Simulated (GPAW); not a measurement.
# Quasiparticle gap of GeSe (Pnma) in GPAW

How does a plane-wave GW calculation on GeSe (Pnma) run from the first input to the gap?

Method: PBE and many-body steps on it, plane waves, in GPAW 26.7.0.

The database entry behind the starting cell differs from later determinations by our own check (about 0.3 % short), so it need not match the best structure at ambient conditions.

### 1. The starting structure

Symmetry: Pnma, No. 62, orthorhombic system. The conventional cell has a = 10.790 Å, b = 3.820 Å, c = 4.380 Å, α = 90.00°, β = 90.00°, γ = 90.00°. Nearest to Ge lie 3 Se at 2.54 to 2.58 Å. Nearest to Se lie 3 Ge at 2.54 to 2.58 Å. Farther neighbours and most contacts between anions are not listed.

The cell and positions come from the Crystallography Open Database and are kept as given unless a step says otherwise.

### 2. Ground state

This step: GPAW 26.7.0; DFT, PBE, plane waves, PAW.

The ground-state density comes first.

run.py

```python
import json
import numpy as np
from gpaw.mpi import world
from ase import Atoms
from gpaw import GPAW, PW, FermiDirac

atoms = Atoms(['Ge', 'Ge', 'Ge', 'Ge', 'Se', 'Se', 'Se', 'Se'],
    cell=[[10.7900000000, 0.0000000000, 0.0000000000],
      [0.0000000000, 3.8200000000, 0.0000000000],
      [0.0000000000, 0.0000000000, 4.3800000000]],
    scaled_positions=[[0.1210000000, 0.7500000000, 0.8940000000],
      [0.6210000000, 0.7500000000, 0.6060000000],
      [0.3790000000, 0.2500000000, 0.3940000000],
      [0.8790000000, 0.2500000000, 0.1060000000],
      [0.8520000000, 0.7500000000, 0.4970000000],
      [0.3520000000, 0.7500000000, 0.0030000000],
      [0.6480000000, 0.2500000000, 0.9970000000],
      [0.1480000000, 0.2500000000, 0.5030000000]],
    pbc=(True, True, True))
calc = GPAW(mode=PW(450),
    xc='PBE',
    kpts={'size': (2, 6, 6), 'gamma': True},
    occupations=FermiDirac(0.001),
    nbands=-10,
    convergence={'density': 1e-6, 'bands': -3},
    maxiter=100,
    txt='gs.txt')
atoms.calc = calc
res = {'energy': atoms.get_potential_energy()}
kpts = calc.get_ibz_k_points()
res['kpts'] = kpts
res['eigenvalues'] = [calc.get_eigenvalues(kpt=k) for k in range(len(kpts))]
res['n_electrons'] = calc.get_number_of_electrons()
calc.write('gs.gpw')

if world.rank == 0:
    with open('result.json', 'w') as f:
        json.dump(res, f, default=lambda x: x.tolist())
```

Started as:

```bash
$ mpirun -n 4 gpaw python run.py
```

Numbers of over 12 decimals in the logs are rounded to 6 here.

The log of the run:

```text
__  _  _
 | _ |_)|_||  |
 |__||  | ||/\| - 26.7.0

Input parameters:
  mode=PW(ecut=450.000000),
  convergence={'density': 1e-06, 'bands': -3},
  kpts=MonkhorstPack(size=(2, 6, 6), gamma=True),
  maxiter=100,
  nbands=-10,
  occupations=Occupations(name='fermi-dirac', width=0.001, fixmagmom=False),
  xc=XC(name='PBE')
  [... matrices ...]
Diagonalizing LCAO Hamiltonian
Converting LCAO to pw mode
   .--------------------------.
  /|  Ge                      |
 * |               Se         |
 | |                      Se  |
 | | Se                       |
 | .--------Ge----------------.
 |/                      Ge  /
 *--------------------------*

Atoms  # Å, Bohr magnetons
|   | symbol |        x |        y |        z |    initial magnetic moments |
| 0 |     Ge | 1.305590 | 2.865000 | 3.915720 | ( 0.0000,  0.0000,  0.0000) |
| 1 |     Ge | 6.700590 | 2.865000 | 2.654280 | ( 0.0000,  0.0000,  0.0000) |
| 2 |     Ge | 4.089410 | 0.955000 | 1.725720 | ( 0.0000,  0.0000,  0.0000) |
| 3 |     Ge | 9.484410 | 0.955000 | 0.464280 | ( 0.0000,  0.0000,  0.0000) |
| 4 |     Se | 9.193080 | 2.865000 | 2.176860 | ( 0.0000,  0.0000,  0.0000) |
| 5 |     Se | 3.798080 | 2.865000 | 0.013140 | ( 0.0000,  0.0000,  0.0000) |
| 6 |     Se | 6.991920 | 0.955000 | 4.366860 | ( 0.0000,  0.0000,  0.0000) |
| 7 |     Se | 1.596920 | 0.955000 | 2.203140 | ( 0.0000,  0.0000,  0.0000) |

Unit cell  # Å
| periodic |         x |        y |        z |   lengths |    angles |
|      yes | 10.790000 | 0.000000 | 0.000000 | 10.790000 | 90.000000 |
|      yes |  0.000000 | 3.820000 | 0.000000 |  3.820000 | 90.000000 |
|      yes |  0.000000 | 0.000000 | 4.380000 |  4.380000 | 90.000000 |

Number of symmetries: 2
Symmetry operations  # r_c * U_cc + t_c -> r_c
|   | kind |            matrix            |
| 0 |  E   |  1, 0, 0,  0, 1, 0,  0, 0, 1 |
| 1 |  i   | -1, 0, 0,  0,-1, 0,  0, 0,-1 |

BZ-sampling:
  Number of BZ points: 72
  Number of IBZ points: 40

  Monkhorst-Pack size: [2, 6, 6]
  Monkhorst-Pack shift: [0.25, 0.083333, 0.083333]

K-points  # in reciprocal-cell coordinates
|     |                                coordinates |     weight |
|   0 | (  0.00000000,   0.00000000,   0.00000000) | 0.01388889 |
|   1 | (  0.00000000,   0.00000000,   0.16666667) | 0.02777778 |
|   2 | (  0.00000000,   0.00000000,   0.33333333) | 0.02777778 |
|   3 | (  0.00000000,   0.00000000,   0.50000000) | 0.01388889 |
|   4 | (  0.00000000,   0.16666667,  -0.33333333) | 0.02777778 |
|   5 | (  0.00000000,   0.16666667,  -0.16666667) | 0.02777778 |
|   6 | (  0.00000000,   0.16666667,   0.00000000) | 0.02777778 |
|   7 | (  0.00000000,   0.16666667,   0.16666667) | 0.02777778 |
|   8 | (  0.00000000,   0.16666667,   0.33333333) | 0.02777778 |
|   9 | (  0.00000000,   0.16666667,   0.50000000) | 0.02777778 |
| ... |                                            |            |
|  39 | (  0.50000000,   0.50000000,   0.50000000) | 0.01388889 |

Plane wave coefficients: 3940
Cutoff: 450.000000 eV

Spin-components: 1 (collinear spins)
Bands:           30
Projectors:      40
Spin-degeneracy: 2
Datatype:        complex128

  Storage: CPU
  Wave functions: 75_321_600 bytes (18_830_400 per core)
  Projectors: 67_789_440 bytes (16_947_360 per core)
  [... matrices ...]
Parallelization:
  kpt:    4
  domain: 1
  band:   1

Density:
  Valence electrons: 40.0
  Components: 1
  Grid points: [54 20 24]
  Charge: 0.0  # |e|

Potential:
  Grid points: [54 20 24]

species:
  Ge:
    name:    Germanium
    Z:       32.0
    valence: 4
    core:    28
    charge:  0.0  # [|e|]
    compensation charges:
      type: gauss
      rc: 0.32  # [Å]
      lmax: 2
    cutoffs:
      filter: 1.77  # [Å]
      core: 3.42  # [Å]
    projectors
    | kind |    occ | energy [eV] | rcut [Å] |
    |   4s |  2.000 |     -11.726 |    1.005 |
    |   4p |  2.000 |      -3.896 |    1.005 |
    |    s |        |      15.485 |    1.005 |
    |    p |        |      23.315 |    1.005 |
    |    d |        |       0.000 |    1.005 |

    Using partial waves for Ge as LCAO basis

  Se:
    name:    Selenium
    Z:       34.0
    valence: 6
    core:    28
    charge:  0.0  # [|e|]
    compensation charges:
      type: gauss
      rc: 0.27  # [Å]
      lmax: 2
    cutoffs:
      filter: 1.77  # [Å]
      core: 2.67  # [Å]
    projectors
    | kind |    occ | energy [eV] | rcut [Å] |
    |   4s |  2.000 |     -17.277 |    0.847 |
    |   4p |  4.000 |      -6.512 |    1.005 |
    |    s |        |       9.935 |    0.847 |
    |    p |        |      20.699 |    1.005 |
    |    d |        |       0.000 |    0.847 |

    Using partial waves for Se as LCAO basis

Reference energy: -492804.679932  # eV

eigensolver:
  PPCG
  Converge bands: -3
  niter=2

density mixing:
  MSR1-Mixer
  Pratt-step length: 0.05
  Maximum mixing coefficient: 0.75
  Old densities: 10
  SVD Regularization: 0.005
  Good broyden scale: 1.0
  Trust region scale: 1.0
  Backstep threshold: 4.0
  History deletion threshold: 6.0
  Fourier metric: weight=20.0, sigma=0.015

occupation numbers:
  Fermi-Dirac:
    width: 0.0010  # eV

poisson solver:
  ecut: 3600.000000  # eV

xc functional:
  name: PBE with 2 nearest neighbor stencil

Initialization done in: 1.391 s

convergence criteria:
- Maximum integral of absolute [dens]ity change: 1e-06 electrons / valence electron
- Maximum [total energy] change in last 3 cyles: 0.0005 eV / valence electron
- Maximum integral of absolute [eigenst]ate change: 4e-08 eV^2 / valence electron
maximum number of iterations: 100

SCF iterations
|iter     |     time |      energy | eigst |  dens |
|iter:   1|  |  -33.990334 | +0.03 |       |
|iter:   2|  |  -33.931255 | -1.51 | -1.11 |
|iter:   3|  |  -33.700129 | -2.02 | -1.14 |
|iter:   4|  |  -33.696242 | -2.96 | -1.69 |
|iter:   5|  |  -33.696106c| -3.78 | -2.37 |
|iter:   6|  |  -33.696470c| -3.68 | -2.75 |
|iter:   7|  |  -33.695835c| -4.11 | -2.79 |
|iter:   8|  |  -33.695845c| -5.60 | -3.42 |
|iter:   9|  |  -33.695846c| -6.53 | -3.93 |
|iter:  10|  |  -33.695846c| -6.93 | -4.88 |
|iter:  11|  |  -33.695846c| -7.72c| -5.32 |
|iter:  12|  |  -33.695846c| -8.41c| -5.79 |
|iter:  13|  |  -33.695846c| -9.02c| -6.39c|

Converged in 13 steps
SCF loop duration: 25.621 s (1.971 s/step)
Energy contributions relative to reference atoms: (reference = -492804.679932)
  [... matrices ...]
Energy contributions:
  Kinetic:          66.020183
  Coulomb:         -63.840062
  Zero:             -0.203214
  External:          0.000000
  Xc:              -35.672754
  Entropy:          -0.000000
  Spinorbit:         0.000000
  ----------------------------
  Free energy:     -33.695846
  Extrapolated:    -33.695846

dipole moment: (0.001499, 0.000531, 0.000608)  # |e|*Ang

Fermi level: 6.642
Eigenvalues  # (at kpt = [0.000, 0.000, 0.000])
| band index |      eig [eV] | occ [0-2] |
|          0 |        -8.516 |     2.000 |
|        ... |               |           |
|         12 |         2.700 |     2.000 |
|         13 |         3.160 |     2.000 |
|         14 |         4.069 |     2.000 |
|         15 |         4.250 |     2.000 |
|         16 |         4.783 |     2.000 |
|         17 |         5.030 |     2.000 |
|         18 |         5.306 |     2.000 |
|         19 |         6.042 |     2.000 |
|         20 |         6.763 |     0.000 |
[...]
|         24 |         9.175 |     0.000 |
|         25 |         9.588 |     0.000 |
|         26 |         9.609 |     0.000 |
|         27 |        10.396 |     0.000 |
|        ... |               |           |
|         29 |        11.530 |     0.000 |

Gap: 0.625 eV
Transition (v -> c):
  (s=0, k=2, n=19, [0.00, 0.00, 0.33]) -> (s=0, k=0, n=20, [0.00, 0.00, 0.00])
Direct/indirect transitions are different
Direct gap: 0.720 eV
Transition at: (s=0, k=0, n=19, [0.00, 0.00, 0.00])
# Writing to gs.gpw (mode='')
  [... matrices ...]
```

Run time: 29 s. Hardware: 4 MPI ranks of Arm Neoverse V1, shared host; peak memory 0.84 GiB; 1.9 min of CPU time.

Numbers from this step:

| Item | Value |
| --- | --- |
| total energy | -33.70 eV |
| gap | 0.6254 eV |
| k of the valence top | 0, 0, 0.3333 |
| k of the conduction bottom | 0, 0, 0 |
| least direct gap | 0.7203 eV |

The gap is indirect, with the least direct gap 0.09 eV higher.

### 3. Bands along the symmetry lines

The cheap functional maps the bands first; the places of the edges decide which points the dearer methods must see.

run.py

```python
import json
import numpy as np
from gpaw.mpi import world
from gpaw import GPAW

path = [[0.000000, 0.000000, 0.000000],
    [0.062500, 0.000000, 0.000000],
    [0.125000, 0.000000, 0.000000],
    [0.187500, 0.000000, 0.000000],
    [0.250000, 0.000000, 0.000000],
    [0.312500, 0.000000, 0.000000],
    [0.375000, 0.000000, 0.000000],
    [0.437500, 0.000000, 0.000000],
    [0.500000, 0.000000, 0.000000],
    [0.500000, 0.062500, 0.000000],
    [0.500000, 0.125000, 0.000000],
    [0.500000, 0.187500, 0.000000],
    [0.500000, 0.250000, 0.000000],
    [0.500000, 0.312500, 0.000000],
    [0.500000, 0.375000, 0.000000],
    [0.500000, 0.437500, 0.000000],
    [0.500000, 0.500000, 0.000000],
    [0.437500, 0.500000, 0.000000],
    [0.375000, 0.500000, 0.000000],
    [0.312500, 0.500000, 0.000000],
    [0.250000, 0.500000, 0.000000],
    [0.187500, 0.500000, 0.000000],
    [0.125000, 0.500000, 0.000000],
    [0.062500, 0.500000, 0.000000],
    [0.000000, 0.500000, 0.000000],
    [0.000000, 0.437500, 0.000000],
    [0.000000, 0.375000, 0.000000],
    [0.000000, 0.312500, 0.000000],
    [0.000000, 0.250000, 0.000000],
    [0.000000, 0.187500, 0.000000],
    [0.000000, 0.125000, 0.000000],
    [0.000000, 0.062500, 0.000000],
    [0.000000, 0.000000, 0.000000],
    [0.000000, 0.000000, 0.062500],
    [0.000000, 0.000000, 0.125000],
    [0.000000, 0.000000, 0.187500],
    [0.000000, 0.000000, 0.250000],
    [0.000000, 0.000000, 0.312500],
    [0.000000, 0.000000, 0.375000],
    [0.000000, 0.000000, 0.437500],
    [0.000000, 0.000000, 0.500000],
    [0.062500, 0.000000, 0.500000],
    [0.125000, 0.000000, 0.500000],
    [0.187500, 0.000000, 0.500000],
    [0.250000, 0.000000, 0.500000],
    [0.312500, 0.000000, 0.500000],
    [0.375000, 0.000000, 0.500000],
    [0.437500, 0.000000, 0.500000],
    [0.500000, 0.000000, 0.500000],
    [0.500000, 0.062500, 0.500000],
    [0.500000, 0.125000, 0.500000],
    [0.500000, 0.187500, 0.500000],
    [0.500000, 0.250000, 0.500000],
    [0.500000, 0.312500, 0.500000],
    [0.500000, 0.375000, 0.500000],
    [0.500000, 0.437500, 0.500000],
    [0.500000, 0.500000, 0.500000],
    [0.437500, 0.500000, 0.500000],
    [0.375000, 0.500000, 0.500000],
    [0.312500, 0.500000, 0.500000],
    [0.250000, 0.500000, 0.500000],
    [0.187500, 0.500000, 0.500000],
    [0.125000, 0.500000, 0.500000],
    [0.062500, 0.500000, 0.500000],
    [0.000000, 0.500000, 0.500000],
    [0.000000, 0.437500, 0.500000],
    [0.000000, 0.375000, 0.500000],
    [0.000000, 0.312500, 0.500000],
    [0.000000, 0.250000, 0.500000],
    [0.000000, 0.187500, 0.500000],
    [0.000000, 0.125000, 0.500000],
    [0.000000, 0.062500, 0.500000],
    [0.000000, 0.000000, 0.500000],
    [0.500000, 0.000000, 0.000000],
    [0.500000, 0.000000, 0.062500],
    [0.500000, 0.000000, 0.125000],
    [0.500000, 0.000000, 0.187500],
    [0.500000, 0.000000, 0.250000],
    [0.500000, 0.000000, 0.312500],
    [0.500000, 0.000000, 0.375000],
    [0.500000, 0.000000, 0.437500],
    [0.500000, 0.000000, 0.500000],
    [0.000000, 0.500000, 0.000000],
    [0.000000, 0.500000, 0.062500],
    [0.000000, 0.500000, 0.125000],
    [0.000000, 0.500000, 0.187500],
    [0.000000, 0.500000, 0.250000],
    [0.000000, 0.500000, 0.312500],
    [0.000000, 0.500000, 0.375000],
    [0.000000, 0.500000, 0.437500],
    [0.000000, 0.500000, 0.500000],
    [0.500000, 0.500000, 0.000000],
    [0.500000, 0.500000, 0.062500],
    [0.500000, 0.500000, 0.125000],
    [0.500000, 0.500000, 0.187500],
    [0.500000, 0.500000, 0.250000],
    [0.500000, 0.500000, 0.312500],
    [0.500000, 0.500000, 0.375000],
    [0.500000, 0.500000, 0.437500],
    [0.500000, 0.500000, 0.500000]]
calc = GPAW('gs.gpw').fixed_density(kpts=path,
    symmetry='off',
    nbands=30,
    convergence={'bands': 26},
    txt='bands.txt')
res = {}
kpts = calc.get_ibz_k_points()
res['kpts'] = kpts
res['eigenvalues'] = [calc.get_eigenvalues(kpt=k) for k in range(len(kpts))]
res['n_electrons'] = calc.get_number_of_electrons()

if world.rank == 0:
    with open('result.json', 'w') as f:
        json.dump(res, f, default=lambda x: x.tolist())
```

Started as:

```bash
$ mpirun -n 4 gpaw python run.py
```

The log of the run:

```text
Diagonalizing LCAO Hamiltonian
Converting LCAO to pw mode
convergence criteria:
- Maximum integral of absolute [eigenst]ate change: 4e-08 eV^2 / valence electron
maximum number of iterations: 100

SCF iterations
|iter     |     time |      energy | eigst |  dens |
|iter:   1|  |             | +0.01 |       |
|iter:   2|  |             | -1.56 |       |
|iter:   3|  |             | -2.54 |       |
[...]
|iter:   8|  |             | -6.26 |       |
|iter:   9|  |             | -6.91 |       |
|iter:  10|  |             | -7.45c|       |
SCF steps: 10
  __  _  _
 | _ |_)|_||  |
 |__||  | ||/\| - 26.7.0

Input parameters:
  mode=PW(ecut=450.000000),
  convergence={'bands': 26},
  gpts=array([54, 20, 24]),
  kpts=KPoints(kpts=array([[0.    , 0.    , 0.    ],
         [0.0625, 0.    , 0.    ],
         [0.125 , 0.    , 0.    ],
         [0.1875, 0.    , 0.    ],
         [0.25  , 0.    , 0.    ],
         [0.3125, 0.    , 0.    ],
         [0.375 , 0.    , 0.    ],
[...]
[0.5   , 0.0625, 0.    ],
[...]
[0.5   , 0.1875, 0.    ],
[...]
[0.5   , 0.3125, 0.    ],
[...]
[0.    , 0.    , 0.0625],
[...]
[0.    , 0.    , 0.1875],
[...]
[0.    , 0.    , 0.3125],
[...]
[0.1875, 0.5   , 0.5   ],
[...]
[0.0625, 0.5   , 0.5   ],
[...]
[0.    , 0.1875, 0.5   ],
[...]
[0.    , 0.0625, 0.5   ],
[...]
[0.5   , 0.5   , 0.25  ],
         [0.5   , 0.5   , 0.3125],
         [0.5   , 0.5   , 0.375 ],
         [0.5   , 0.5   , 0.4375],
         [0.5   , 0.5   , 0.5   ]])),
  maxiter=100,
  nbands=30,
  occupations=Occupations(name='fermi-dirac', width=0.001, fixmagmom=False),
  parallel={},
  symmetry=Symmetry(point_group=False, time_reversal=False),
  xc=XC(name='PBE')
  [... matrices ...]
timing:  # [seconds]
  Total: 0.031  # ━━━━━━━━━━━━━━━━━━━━━━━━━━━━━━━━━━━━━━━━━━━━━━━━━━━━━━━━━━━
```

Wall time 50 s (4 MPI ranks); peak memory 1.1 GiB; 3.3 min of CPU time.

This step gave:

| Item | Value |
| --- | --- |
| gap | 0.6361 eV |
| k of the valence top | 0, 0, 0.3125 |
| k of the conduction bottom | 0, 0, 0 |
| least direct gap | 0.7203 eV |

The gap is 0.636 eV, +0.011 eV from the run before at this level.

The electronic bands at the labelled points (eV, zero at the top of the highest filled band):

```
    point  band 17  band 18  band 19  band 20  band 21  band 22  band 23  band 24
        Γ    -1.34    -1.10    -0.82    -0.08     0.64     2.64     2.73     2.75
  halfway    -1.68    -1.43    -0.69    -0.16     1.42     2.43     2.55     2.85
        X    -1.66    -1.66    -0.40    -0.40     2.35     2.35     2.51     2.51
  halfway    -1.78    -1.78    -0.49    -0.49     1.54     1.54     2.48     2.48
        S    -1.60    -1.60    -1.60    -1.60     1.48     1.48     1.48     1.48
  halfway    -1.53    -1.53    -1.46    -1.46     1.28     1.28     1.35     1.35
        Y    -1.48    -1.48    -1.22    -1.22     1.14     1.14     1.22     1.22
  halfway    -1.65    -0.78    -0.76    -0.56     1.09     1.17     1.99     2.51
        Γ    -1.34    -1.10    -0.82    -0.08     0.64     2.64     2.73     2.75
  halfway    -1.40    -1.01    -0.34    -0.21     1.04     1.51     2.10     2.41
        Z    -1.01    -1.01    -0.39    -0.39     1.34     1.34     2.10     2.10
  halfway    -0.78    -0.78    -0.42    -0.42     1.34     1.34     2.12     2.12
        U    -0.65    -0.65    -0.49    -0.49     1.38     1.38     2.06     2.06
  halfway    -1.64    -1.64    -1.22    -1.22     2.76     2.76     3.32     3.32
        R    -1.50    -1.50    -1.50    -1.50     2.56     2.56     2.56     2.56
  halfway    -1.95    -1.95    -1.44    -1.44     2.67     2.67     2.97     2.97
        T    -2.27    -2.27    -1.56    -1.56     2.96     2.96     3.27     3.27
  halfway    -1.63    -1.63    -0.80    -0.80     1.74     1.74     3.33     3.33
        Z    -1.01    -1.01    -0.39    -0.39     1.34     1.34     2.10     2.10
jump to X    -1.66    -1.66    -0.40    -0.40     2.35     2.35     2.51     2.51
  halfway    -1.32    -1.32    -0.63    -0.63     1.95     1.95     2.56     2.56
        U    -0.65    -0.65    -0.49    -0.49     1.38     1.38     2.06     2.06
jump to Y    -1.48    -1.48    -1.22    -1.22     1.14     1.14     1.22     1.22
  halfway    -2.09    -2.09    -1.03    -1.03     1.48     1.48     2.91     2.91
        T    -2.27    -2.27    -1.56    -1.56     2.96     2.96     3.27     3.27
jump to S    -1.60    -1.60    -1.60    -1.60     1.48     1.48     1.48     1.48
```

### 4. Empty states on the mesh, 2×4×4 mesh, 154 bands

The sums over transitions need many empty states on a uniform mesh; this step solves for them.

run.py

```python
import json
import numpy as np
from gpaw.mpi import world
from gpaw import GPAW

calc = GPAW('gs.gpw').fixed_density(kpts={'size': (2, 4, 4), 'gamma': True},
    nbands=179,
    convergence={'bands': 154},
    txt='nscf.txt')
calc.write('full.gpw', mode='all')
res = {}
kpts = calc.get_ibz_k_points()
res['kpts'] = kpts
res['eigenvalues'] = [calc.get_eigenvalues(kpt=k) for k in range(len(kpts))]
res['n_electrons'] = calc.get_number_of_electrons()

if world.rank == 0:
    with open('result.json', 'w') as f:
        json.dump(res, f, default=lambda x: x.tolist())
```

Started as:

```bash
$ mpirun -n 4 gpaw python run.py
```

The log of the run:

```text
Diagonalizing LCAO Hamiltonian
Converting LCAO to pw mode
convergence criteria:
- Maximum integral of absolute [eigenst]ate change: 4e-08 eV^2 / valence electron
maximum number of iterations: 100

SCF iterations
|iter     |     time |      energy | eigst |  dens |
|iter:   1|  |             | +3.92 |       |
|iter:   2|  |             | +2.71 |       |
|iter:   3|  |             | +1.59 |       |
[...]
|iter:  13|  |             | -6.88 |       |
|iter:  14|  |             | -7.36 |       |
|iter:  15|  |             | -7.74c|       |
SCF steps: 15
  __  _  _
 | _ |_)|_||  |
 |__||  | ||/\| - 26.7.0

Input parameters:
  mode=PW(ecut=450.000000),
  convergence={'bands': 154},
  gpts=array([54, 20, 24]),
  kpts=MonkhorstPack(size=(2, 4, 4), gamma=True),
  maxiter=100,
  nbands=179,
  occupations=Occupations(name='fermi-dirac', width=0.001, fixmagmom=False),
  parallel={},
  xc=XC(name='PBE')
# Writing to full.gpw (mode='all')
  [... matrices ...]

timing:  # [seconds]
  Total: 0.088  # ━━━━━━━━━━━━━━━━━━━━━━━━━━━━━━━━━━━━━━━━━━━━━━━━━━━━━━━━━━━
```

It took 1.9 min on 4 MPI ranks; peak memory 1.1 GiB; 7.8 min of CPU time.

Numbers from this step:

```yaml
gap: 0.7203 eV
k_of_the_valence_top: 0, 0, 0
k_of_the_conduction_bottom: 0, 0, 0
least_direct_gap: 0.7203 eV
k_points_computed: 20
lowest_point_of_the_top_converged_band_above_the_valence_top: 38.55 eV
```

On this mesh the gap is 0.720 eV. The earlier step found 0.625 eV, so this mesh misses an edge.

[end of part 1 of 2]

[Paths, hosts, dates, memory and timing lines, banners, echoed tables and standing remarks are left out of the program output.]

[Logs are printed without paths, hosts, clocks, repeated set-up lines and the standing remarks that a program may print on its own settings, such as how far it seeks lower states.]

[Runs of the session that timed out or met a known fault of the program may be left out.]

[Hosts, paths, dates, database ids (printed as entryN), source tags and the programs' standing remarks are cut or masked in the printed files.]
